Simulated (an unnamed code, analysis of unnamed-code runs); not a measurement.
# H centre (neutral interstitial F) in BaF2: hyperfine coupling against experiment, part 2 of 2

Aim: the hyperfine coupling of the H centre (neutral interstitial F) in BaF2, to be set beside the measurement. Set-up: HSE06 on PBE structures, 96-site cell, PBE lattice, 420 eV, k: 2x2x2 shifted 0.5 0.5 0.5 then the zone centre alone. The model is a cell of 96 host atoms with 1 F put in. The isotropic coupling follows from the spin density at the nucleus, the nuclear g-factor and the total spin. Exact exchange opens the gap, stiffens bonds and lessens the self-interaction error, at many times the cost.

unnamed code; HSE06 on PBE structures, 96-site cell, PBE lattice, 420 eV, k: 2x2x2 shifted 0.5 0.5 0.5 then the zone centre alone.

So far: Starting point; Relaxation, charge 0.

## 2. Relaxation, charge 0 (continued)

Level of this step: plane-wave PAW DFT, PBE; relaxation of all atoms of a defect supercell (unnamed code).

Relaxation path:

| step | energy less that of the first step (eV) | largest force component (eV/Å) |
| --- | --- | --- |
| 1 | 0.0000 | 0.8416 |
| 2 | -0.1803 | 0.4141 |
| 3 | -0.3946 | 0.0703 |
| 4 | -0.4132 | 0.0461 |
| 5 | -0.4164 | 0.0608 |
| 6 | -0.4203 | 0.0134 |
| 7 | -0.4203 | 0.0134 |

The run keeps the 6 symmetry operations that it works with, so distortions that break them were not tested.

The atoms that moved most (Å):

| atom | dx | dy | dz | length |
| --- | --- | --- | --- | --- |
| F97 | -0.276 | -0.276 | -0.276 | 0.479 |
| F12 | -0.205 | -0.205 | -0.205 | 0.356 |
| F8 | 0.082 | 0.082 | -0.109 | 0.158 |
| F7 | 0.082 | -0.109 | 0.082 | 0.158 |
| F6 | -0.109 | 0.082 | 0.082 | 0.158 |
| Ba85 | 0.044 | 0.044 | 0.044 | 0.076 |
| F54 | -0.067 | 0.003 | 0.003 | 0.067 |
| F31 | 0.003 | -0.067 | 0.003 | 0.067 |

Neighbours of F97 at the end:

| atom | distance (Å) |
| --- | --- |
| F12 | 2.085 |
| F6 | 2.724 |
| F8 | 2.724 |
| F7 | 2.724 |
| Ba16 | 2.830 |
| Ba50 | 2.830 |
| Ba27 | 2.830 |
| F11 | 3.020 |
| F10 | 3.020 |
| F9 | 3.020 |

Numbers from this step:

* free energy: -243122.3219 eV
* total moment: 1 μB
* integral of the absolute spin density: 1.101 μB
* spin contamination: 0.002285

The relaxation ends 4.3 meV an atom lower, with a largest force component of 0.013 eV/Å.

## 3. Contact spin densities

The relaxed structure is kept, and the final numbers are taken at the final level and k-points.

This step: plane-wave PAW DFT, HSE06; single point of a defect supercell on the structure relaxed with PBE.

The input, point/input.yaml:

```yaml
crystal:
  lattice:
    - [12.49198254, 0.0, 0.0]
    - [0.0, 12.49198254, 0.0]
    - [0.0, 0.0, 12.49198254]
  atoms:
    - { symbol: Ba, position: [0.0014689, 0.0014689, 0.0014689] }
    - { symbol: Ba, position: [0.002134572, 0.25213812, 0.25213812] }
[... 3 atom lines left out ...]
    - { symbol: F, position: [0.116310317, 0.381533054, 0.381533054] }
    - { symbol: F, position: [0.381533054, 0.116310317, 0.381533054] }
    - { symbol: F, position: [0.381533054, 0.381533054, 0.116310317] }
[... 3 atom lines left out ...]
    - { symbol: F, position: [0.374747855, 0.374747855, 0.374747855] }
[... 3 atom lines left out ...]
    - { symbol: Ba, position: [0.246296391, 0.246296391, 0.500308964] }
[... 3 atom lines left out ...]
    - { symbol: F, position: [0.375245203, 0.375245203, 0.619646592] }
[... 6 atom lines left out ...]
    - { symbol: Ba, position: [0.246296391, 0.500308964, 0.246296391] }
[... 3 atom lines left out ...]
    - { symbol: F, position: [0.375245203, 0.619646592, 0.375245203] }
[... 18 atom lines left out ...]
    - { symbol: Ba, position: [0.500308964, 0.246296391, 0.246296391] }
[... 3 atom lines left out ...]
    - { symbol: F, position: [0.619646592, 0.375245203, 0.375245203] }
[... 30 atom lines left out ...]
    - { symbol: Ba, position: [0.503520105, 0.503520105, 0.503520105] }
[... 11 atom lines left out ...]
    - { symbol: F, position: [0.278377342, 0.278377342, 0.278377342] }
basis:
  ecutwfc: 420
  xc_grid: 2
hamiltonian:
  xc: hse06
kpoints:
  mp_grid: { grid: [1, 1, 1] }
magnetization:
  spin_polarized: true
  initial_magnetization: 1
  spin_locking: { lock_magnetization: hard }
scf:
  occupations: { method: fermi_dirac, width: 0.01 }
  max_iter: 120
output:
  forces: true
  efg: {}
  eigenvalues: true
checkpoint:
  read: "../relax.run"
```

Command:

```
dft run input.yaml --threads 4 --pin off --max-ram 14131MiB --backend cpu --events-out ev --progress --plain --runs-dir out
```

Numbers of over 12 decimals in the logs are rounded to 6 here.

What it wrote:

```text
[...]
Warning: checkpoint.read: hamiltonian.xc differs: saved pbe, current hse06; the SCF iterates under this deck's functional from the saved state
Ba: output.efg is read without spin–orbit coupling, which moves field gradients at and beside such atoms by some per cent and up to a factor of two; PAW files take it under magnetization.noncollinear and magnetization.spin_orbit
[...]
Crystal: 97 atoms, lattice volume = 1949.369 Å³
Basis set: ecut = 420 eV, 38089 PW (Γ), exchange–correlation on 180×180×180 points (8 copies of the dense FFT grid, shifted against one another)
Bands: 485, of which v1, the nominal top of the filled ones, is band 388 counted from 1 (387 counted from 0)
Symmetry: 6 space group operations
[...]
k-points: 1
[...]
Starting moments: Σ|m| = 1 μB on 97 of 97 sites; this step starts from the density that it was given
[...]
atom  12  F  V_zz =   +19.026277   η = 0.0000   by run symmetry: allowed
[...]
atom  16  Ba V_zz =    -3.149727   η = 0.0139   by run symmetry: allowed
[...]
atom  27  Ba V_zz =    -3.149727   η = 0.0139   by run symmetry: allowed
[...]
atom  31  F  V_zz =    +0.185875   η = 0.0895   by run symmetry: allowed
[...]
atom  50  Ba V_zz =    -3.149727   η = 0.0139   by run symmetry: allowed
[...]
atom  54  F  V_zz =    +0.185875   η = 0.0895   by run symmetry: allowed
[...]
atom  97  F  V_zz =   +34.675292   η = 0.0000   by run symmetry: allowed
[...]
--- Band table (eV) ---
[...]
[key lines of the parts left out:]
Magnetization: 1.0000 μB (388.0000 up, 387.0000 down)
Free energy (F): -243267.197024 eV
Fermi energy:    2.699944 (↑ 5.785529, ↓ 2.697159) eV
```

Elapsed: 34 min, on 4 threads of Arm Neoverse V1, shared host; peak memory 8.8 GiB.

In the SCF lines HF is the Harris–Foulkes energy and dr2 the Hartree energy of the density residual, in eV; the loop may stop once dr2 is under the threshold and the program's other checks hold. Hψ counts applications of the Hamiltonian.

Numbers from this step:

* free energy: -243267.1970 eV
* total moment: 1 μB
* integral of the absolute spin density: 1.147 μB
* spin contamination: 0.006808

The largest moments in the atoms' spheres: F97 0.61, F12 0.36, Ba85 0.00, F5 0.00, F9 0.00, F10 0.00 μB.

Isotropic hyperfine couplings from the contact spin densities (Fermi contact term with core polarisation, no dipolar part), the largest:

| atom | isotope | distance from the centre (Å) | contact spin density (e/Å³) | A (MHz) |
| --- | --- | --- | --- | --- |
| F12 | 19F | 0.80 | 0.635 | 395.8 |
| F97 | 19F | 1.28 | 0.539 | 335.9 |
| Ba85 | 137Ba | 3.59 | 0.134 | 9.9 |
| Ba16 | 137Ba | 2.59 | -0.119 | -8.9 |
| Ba27 | 137Ba | 2.59 | -0.119 | -8.9 |
| Ba50 | 137Ba | 2.59 | -0.119 | -8.9 |
| F5 | 19F | 4.57 | 0.00572 | 3.6 |
| F89 | 19F | 6.21 | 0.00568 | 3.5 |
| F6 | 19F | 2.87 | -0.00538 | -3.4 |
| F7 | 19F | 2.87 | -0.00538 | -3.4 |

## 4. Summary of results

```
19F on the interstitial side, contact part : 335.9 MHz
19F on the lattice side, contact part      : 395.8 MHz
integral of the absolute spin density      : 1.15 μB
time of the whole chain                    : 67 min on 4 threads
```

19F on the interstitial side, contact part: computed 335.9 MHz, measured 742.7 MHz; 406.8 MHz (55 %) below the measurement. 19F on the lattice side, contact part: computed 395.8 MHz, measured 689.4 MHz; 293.6 MHz (43 %) below the measurement. Only the isotropic (Fermi contact) part is computed, with core polarisation; no vibrational averaging. Limits: the zone centre alone is a coarse sampling for this cell; the structure comes from another functional than the final numbers.

[Logs are printed without paths, hosts, clocks, repeated set-up lines and the standing remarks that a program may print on its own settings, such as how far it seeks lower states.]

[Hosts, paths, dates, database ids (printed as entryN), source tags and the programs' standing remarks are cut or masked in the printed files.]

[For some hosts the program warned that the k-mesh of the response run may be too coarse for force constants and the static dielectric constant; such warnings are not shown here.]
